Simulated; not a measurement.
# V_Al (−1) in a 72-atom cell of AlN (P6_3mc), part 2 of 2

One charge state (−1) of a vacancy in AlN (P6_3mc), run in a cell of 72 host atoms with 1 Al taken out.

Plane-wave PAW DFT, r2SCAN; relaxation and single points of a defect supercell at fixed charge in a uniform background.

So far: Set-up; Geometry, r2SCAN.

### Step 2. Geometry, r2SCAN (continued)

Level of this step: plane-wave PAW DFT, r2SCAN; relaxation of all atoms of a defect supercell at fixed charge in a uniform background; PAW set soft_1.

Relaxation path:

```
step  energy less that of the first step (eV)  largest force component (eV/Å)
   1                                   0.0000                          2.5216
   2                                  -2.0679                          1.1985
   3                                  -2.7690                          0.1918
   4                                  -2.7733                          0.0700
   5                                  -2.7755                          0.0521
   6                                  -2.7768                          0.0037
```

The atoms that moved most (Å, from the sites as typed, ahead of the random displacement, the mean shift of all atoms taken out):

```
atom      dx      dy      dz  length
 N39  -0.011   0.007   0.208   0.208
 N42   0.012   0.198  -0.051   0.204
 N11  -0.165  -0.108  -0.052   0.204
 N34   0.162  -0.094  -0.071   0.200
Al37  -0.005   0.003  -0.044   0.044
 N35   0.002  -0.001  -0.025   0.025
 N46  -0.003   0.025   0.004   0.025
 N15  -0.022  -0.010   0.004   0.025
```

The largest force component ends at 0.0037 eV/Å, within the tolerance of 0.02 eV/Å. The energy fell by 2.78 eV, counted from the randomly displaced start.

The atoms nearest to the centre after the run:

```
atom  distance (Å)
 N34         2.085
 N42         2.089
 N11         2.090
 N39         2.115
Al40         3.043
 Al9         3.044
Al36         3.050
Al33         3.059
Al44         3.060
Al13         3.061
Al41         3.089
Al10         3.090
Al57         3.092
Al26         3.093
 N35         3.096
Al65         3.102
```

### Step 3. Single point

Defect states can disperse in a cell of this size, so the energy is taken again at a 2×2×2 shifted mesh, on the relaxed structure. This run also reports how far each state near the gap is spread.

The sampling is now a 2×2×2 shifted mesh.

qm1.point/input.yaml

```yaml
crystal:
  checkpoint: "../qm1.relax_smeared.run"
  host: checkpoint
total_charge: -1
basis:
  ecutwfc: 500
  xc_grid: 2
hamiltonian:
  xc: r2scan
  pseudopotentials: { kind: paw, paw: { folder: soft_1 } }
kpoints:
  mp_grid: { grid: [2, 2, 2], shift: [0.5, 0.5, 0.5] }
scf:
  occupations: { method: fermi_dirac, width: 0.01 }
  max_iter: 100
output:
  forces: true
  eigenvalues: true
  charged_corrections:
    epsilon: [4.49, 4.49, 4.72]
    static_epsilon: [8.15, 8.15, 9.65]
    defect_position: [0.444444, 0.555556, 0.499602]
  eigenstates: { localisation: true }
  populations: true
  band_densities: [{ bands: [v1, v1] }, { bands: [c1, c1] }]
  write_density: true
  write_potential: true
  volumetric_format: npy
  elf: true
checkpoint:
  read: "../qm1.relax_smeared.run"
  write: "../qm1.point.run"
  compress: false
  write_wavefunctions: false
  write_every: 100000
```

On the command line:

```bash
$ dft run input.yaml --threads 4 --pin off --max-ram 15073MiB --backend cpu --events-out ev --progress --plain --runs-dir out
```

Numbers of over 12 decimals in the logs are rounded to 6 here.

The program printed:

```text
[...]
crystal.checkpoint: the structure is that of <dir>, a `relax` run, at its step 6: its result, under r2scan at a charge of -1 e; 71 atoms read, 0 with a starting moment; crystal.structure_sha256 for this input is
[...]
Crystal: 71 atoms, lattice volume = 748.907 Å³
Basis set: ecut = 500 eV, 18913 PW (Γ), exchange–correlation on 144×144×150 points (8 copies of the dense FFT grid, shifted against one another)
Bands: 214, of which v1, the nominal top of the filled ones, is band 143 counted from 1 (142 counted from 0)
Symmetry: 1 space group operations
[...]
k-points: 4 of 8 (time reversal used)
[...]
Stability of the state it starts from, as read at its close in the unpolarized treatment: not read negative (Ritz values of 1 − χ₀K, real part plus size of imaginary part, from 1.1 to 1.2, by its mixing steps under no symmetry)
[...]
SCF iter  19: F=-32867.121047 eV  HF=-32867.121047 eV  |F-HF|=2.08e-8  |Δ(HF+E_count)|=   1.19e-9  Δρ=1.34e-6  dr2=2.53e-8  dr2_τ=7.65e-10  ethr=3.50e-11  ⟨swp⟩=6.0  Hψ=3620  notcnv=0
SCF 1 converged in 19 iterations: F = -32867.121047 eV  dr2 = 2.53e-8
[...]
SCF converged after 19 iterations
Free energy (F): -32867.121047 eV
[...]
Internal energy: -32867.097117 eV  (E = F + TS)
E sigma→0 (E₀):  -32867.109082 eV
Entropy (-TS):   -0.023930 eV (-0.337 meV/atom)
Fermi energy:    7.384086 eV
[...]
--- Forces (eV/Å), atoms counted from 1 ---
  atom   1  Al     0.05482679    -0.02418552    -0.03072074
  atom   2  Al     0.16097349    -0.03051765     0.10460289
  [... 6 atoms left out ...]
  atom   9  Al    -0.03358872     0.04676192    -0.04957641
  [... 1 atom left out ...]
  atom  11  N     -0.08519571     0.18944424    -0.11872927
  [... 1 atom left out ...]
  atom  13  Al     0.06130811    -0.00221324     0.00218752
  [... 19 atoms left out ...]
  atom  33  Al     0.01367718    -0.01654888    -0.01549814
  atom  34  N      0.12761668    -0.07552261     0.19011315
  [... 1 atom left out ...]
  atom  36  Al    -0.05480478     0.03581370    -0.02096943
  [... 2 atoms left out ...]
  atom  39  N      0.16981797    -0.10075222     0.07121583
  atom  40  Al    -0.05415131     0.00543818    -0.04901079
  [... 1 atom left out ...]
  atom  42  N     -0.20762335    -0.02547770    -0.12760832
  [... 1 atom left out ...]
  atom  44  Al     0.02767597    -0.04916912     0.00031304
  [... 27 atoms left out ...]
  max |Σ_I F_I| component: 3.33e-3 eV/Å
[...]
F Makov-Payne    = n/a  (the rows are of the electrons' constant alone; dft place-levels tells what screens the charge)
[...]
--- Band table (eV) ---
[...]
[... further k-points left out ...]
--- Löwdin populations: 71 sites ---
  site symbol       q [e]
     0     Al      1.8730
     1     Al      1.8700
  [... 6 atoms left out ...]
     8     Al      1.8699
  [... 1 atom left out ...]
    10      N      5.9339
  [... 1 atom left out ...]
    12     Al      1.8663
  [... 19 atoms left out ...]
    32     Al      1.8716
    33      N      5.9308
  [... 1 atom left out ...]
    35     Al      1.8680
  [... 2 atoms left out ...]
    38      N      5.9611
    39     Al      1.8699
  [... 1 atom left out ...]
    41      N      5.9334
  [... 1 atom left out ...]
    43     Al      1.8663
  [... 27 atoms left out ...]
  spilling = 0.008575 (of n_electrons = 286.000000)
--- Band densities, each state counted as filled ---
  window                                       electrons  max residual (eV)  cut levels
  bands: [v1, v1]                               2.000000             2.2e-9           0
  bands: [c1, c1]                               2.000000             1.4e-8           0
```

Wall time 88 s (4 threads of Arm Neoverse V2, shared host); peak memory 3.9 GiB.

In the SCF lines HF is the Harris–Foulkes energy and dr2 the Hartree energy of the density residual, in eV; the loop may stop once dr2 is under the threshold and the program's other checks hold. Hψ counts applications of the Hamiltonian.

Under r2SCAN at a 2×2×2 shifted mesh the largest force component on this structure is 0.21 eV/Å, so it isn't at rest in these settings.

States next to the filling edge at the first k-point, on the run's own zero (eigenstates.tsv). The participation number counts the atoms that a state is spread over, of 71; bands count from 0.

```
spin  band  energy (eV)  occupation  participation  largest share on  share
both   138        6.262        2.00           37.2               N34   0.07
both   139        6.320        2.00           39.0               N11   0.07
both   140        6.515        2.00           12.8               N34   0.15
both   141        6.915        2.00            5.8               N11   0.30
both   142        7.370        1.61            7.2               N39   0.24
both   143        7.391        0.69            5.5               N34   0.36
both   144       12.633        0.00           65.3              Al22   0.02
both   145       12.684        0.00           62.8              Al45   0.03
both   146       12.811        0.00           65.2               N70   0.02
both   147       12.870        0.00           60.8              Al22   0.03
both   148       12.966        0.00           61.4              Al29   0.03
```

Löwdin populations of the atoms near the centre, and their excess over far atoms of the same element, which can also hold differences between inequivalent host sites (the log counts sites from 0):

```
atom  distance from the centre (Å)  electrons  excess
 N34                          2.09      5.931  -0.139
 N42                          2.09      5.933  -0.137
 N11                          2.09      5.934  -0.136
 N39                          2.12      5.961  -0.109
Al40                          3.04      1.870  -0.001
 Al9                          3.04      1.870  -0.001
Al36                          3.05      1.868  -0.003
Al33                          3.06      1.872   0.001
```

Electrostatic potential energy in the ac plane at fractional y = 0.556, through the centre, with atoms of Al and N within 0.45 Å of it. With pseudopotentials it is smooth inside the atoms' cores, unlike the true potential.

Ten even steps from '0' (-35 eV) to '9' (15 eV), each cell a mean:
```
76886688866986788767876788
86556788876556888875557888
88878899988778899988788899
88888888899999888888888888
88999877888888877889998877
78667876785237766787678766
85103776772004776762026767
84002888884116888861016888
87436899998779999985358888
87667899999999999887678899
75675689999999999866766888
76997689999999999768985788
75886689999999999867876888
86556899999999999876567888
88888899999999999988788999
88999888899999988899998888
88999877789999877889998877
78667876788678766787678766
85103776773015776772026767
84002888882004888861016888
87436898986347888985358888
87667889987678899887678899
75665788875666788866766888
66997688867996688758985788
```
Columns run along a (9.3 Å; values clipped at the 3rd and 97th percentile), rows up along c (10.0 Å). Atoms in or near the plane, at fractional coordinates: Al at (0.11, 0.50), N at (0.11, 0.19), Al at (0.11, 0.00), N at (0.11, 0.69), N at (0.44, 0.19), Al at (0.44, 0.00), N at (0.44, 0.71), Al at (0.78, 0.50), N at (0.78, 0.19), Al at (0.78, 0.00), N at (0.78, 0.69).

Valence density in the ac plane at fractional y = 0.556, through the centre, with atoms of Al and N within 0.45 Å of it. It is the smooth field of the valence electrons, not physical close to the nuclei.

Values in e/Å³, 13 rows by 16 columns, each cell a mean:
```
0.3 0.1 0.1 0.4 0.5 0.4 0.2 0.1 0.3 0.5 0.5 0.2 0.1 0.2 0.4 0.5
0.2 0.1 0.1 0.2 0.3 0.2 0.1 0.1 0.2 0.2 0.2 0.1 0.1 0.1 0.2 0.3
0.2 0.4 0.4 0.2 0.1 0.2 0.6 0.8 0.4 0.2 0.1 0.3 0.4 0.3 0.2 0.1
0.8 2.5 2.3 0.6 0.2 0.5 2.3 3.0 1.2 0.2 0.3 1.2 2.7 1.7 0.4 0.2
0.5 2.0 1.8 0.4 0.1 0.2 0.8 1.2 0.5 0.1 0.2 0.9 2.3 1.3 0.3 0.1
0.2 0.3 0.3 0.2 0.1 0.0 0.1 0.1 0.1 0.1 0.1 0.2 0.3 0.2 0.1 0.1
0.3 0.1 0.1 0.3 0.2 0.1 0.0 0.0 0.0 0.1 0.3 0.2 0.1 0.2 0.4 0.4
0.3 0.1 0.1 0.3 0.3 0.1 0.0 0.0 0.1 0.2 0.3 0.2 0.1 0.2 0.4 0.4
0.1 0.1 0.1 0.1 0.1 0.1 0.1 0.1 0.1 0.1 0.2 0.1 0.1 0.1 0.2 0.2
0.4 1.2 1.1 0.4 0.1 0.3 0.9 1.2 0.6 0.2 0.2 0.6 1.3 0.8 0.3 0.2
0.8 2.9 2.7 0.6 0.2 0.4 2.2 3.1 1.2 0.2 0.3 1.4 3.2 2.0 0.4 0.2
0.3 0.9 0.8 0.3 0.1 0.2 0.7 1.0 0.4 0.1 0.1 0.5 1.0 0.6 0.2 0.1
0.2 0.1 0.1 0.2 0.2 0.2 0.1 0.1 0.2 0.2 0.2 0.2 0.1 0.1 0.2 0.2
```
Columns run along a (9.3 Å), rows up along c (10.0 Å). Atoms in or near the plane, at fractional coordinates: Al at (0.11, 0.50), N at (0.11, 0.19), Al at (0.11, 0.00), N at (0.11, 0.69), N at (0.44, 0.19), Al at (0.44, 0.00), N at (0.44, 0.71), Al at (0.78, 0.50), N at (0.78, 0.19), Al at (0.78, 0.00), N at (0.78, 0.69).

ELF in the ac plane at fractional y = 0.556, through the centre, with atoms of Al and N within 0.45 Å of it. It is the smooth field of the valence electrons, not physical close to the nuclei.

Ten even steps from '_' (0.02) to '@' (0.85), each cell a mean:
```
%%--____..##%%%%%%##..____--%%%%%%%%++______++%%%%%%
##==____--##%%%%%%**::____==##%%%%%%++..__..++##%%%%
++::____..==****++--..__..::==****++--..__..--++****
....______..----::....::::....----::..______..::==--
::==++++==::....::==**####**--......--==++==--::....
##%%%%%%@@##--..++%%@@##%%@@%%--..++%%%%%%@@%%++..::
@@@@**++@@@@++::**@@%%::==@@@@==::##@@##==##@@##::--
%%@@==--%%@@++..++@@@@++##@@%%--::##@@**::**@@##::--
**@@@@@@@@##--..::**%%%%%%%%++....++%%@@@@@@%%++..::
--##@@@@%%==..____::==++++--..____::**@@@@@@++::____
....::::........______________........::::::..::::::
++..__..__==**++--..________..==****::__..__--**####
%%--____..##%%##++::________--**%%%%++______**%%%%%%
##==____--##%%##**--______..==##%%%%**::__..++##%%%%
++::____::==****++::________--**##**==..__..--++##**
::..______..----::..________..--==--..______..::==--
::========::......--==++++==::......--======--::....
##%%%%%%%%##--..==%%@@%%%%%%##::..++%%%%%%%%%%++..::
@@@@**++@@@@++::++@@@@++**@@@@==::##@@%%==%%@@##::--
%%@@==--%%@@++..++@@%%::==@@%%--::##@@**::**@@##::--
**@@@@@@@@##--..--##@@%%@@@@**::..++%%@@%%@@%%++..::
--##@@@@%%==..__..==%%@@@@##--____::++@@@@@@**::____
....::::::..::::::..::----::..::::::..::::::..::::::
++..______==**##**==______..++####**::__..__::**####
```
Columns run along a (9.3 Å), rows up along c (10.0 Å). Atoms in or near the plane, at fractional coordinates: Al at (0.11, 0.50), N at (0.11, 0.19), Al at (0.11, 0.00), N at (0.11, 0.69), N at (0.44, 0.19), Al at (0.44, 0.00), N at (0.44, 0.71), Al at (0.78, 0.50), N at (0.78, 0.19), Al at (0.78, 0.00), N at (0.78, 0.69).

### Step 4. Outcome

| Item | Value |
| --- | --- |
| charge | −1 |
| total moment | none, the run has no spin polarisation |
| energy over the lowest state of this charge, uncorrected | 0.57 eV |
| energy gained in the first finished relaxation of this state as set up | 2.78 eV, from the randomly displaced start |
| largest displacement from the ideal sites | 0.21 Å |
| atoms nearest to the centre | N 2.09, N 2.09, N 2.09, N 2.12, Al 3.04, Al 3.04, Al 3.05, Al 3.06, Al 3.06, Al 3.06, Al 3.09, Al 3.09, Al 3.09, Al 3.09 Å |
| correction by place-levels, image charge and alignment (r2SCAN) | 0.55 eV |
| states at the filling edge | filled in part |

What this shows: At charge −1 the cell relaxes by 2.78 eV from its start (a figure that depends in part on that start) in its first finished relaxation; after the last one (r2SCAN) atoms stand up to 0.21 Å from the ideal sites. place-levels (r2SCAN) holds charge −1 at 2 μB (lowest) and 0 μB (0.59 eV over the lowest), and puts (0/−1) at 1.44 eV and (−1/−2) at 2.04 eV above the valence top, with a gap of 4.88 eV. Another run of this charge, with another spin or start, lies 0.57 eV lower under r2SCAN at a 2×2×2 shifted mesh, so this is not the ground state. The energy fell by 2.777 eV from the randomly displaced start; against the sites as typed, N39 ends farthest off, by 0.21 Å, once the mean shift is taken out. Under r2SCAN at a 2×2×2 shifted mesh, some levels at the filling edge are filled in part, under a smearing of 0.01 eV. Fixed occupations did not converge here, and a width of 0.01 eV did. What this leaves open: r2SCAN makes the gap too small and tends to spread out bound carriers; force components of up to 0.21 eV/Å remain in a run at the final settings.

[Logs are printed without paths, hosts, clocks, repeated set-up lines and the standing remarks that a program may print on its own settings, such as how far it seeks lower states.]

[Hosts, paths, dates, database ids (printed as entryN), source tags and the programs' standing remarks are cut or masked in the printed files.]

[A defect's name tells the site on which it was built; relaxed atoms can leave that site.]

[For some hosts the program warned that the k-mesh of the response run may be too coarse for force constants and the static dielectric constant; such warnings are not shown here.]
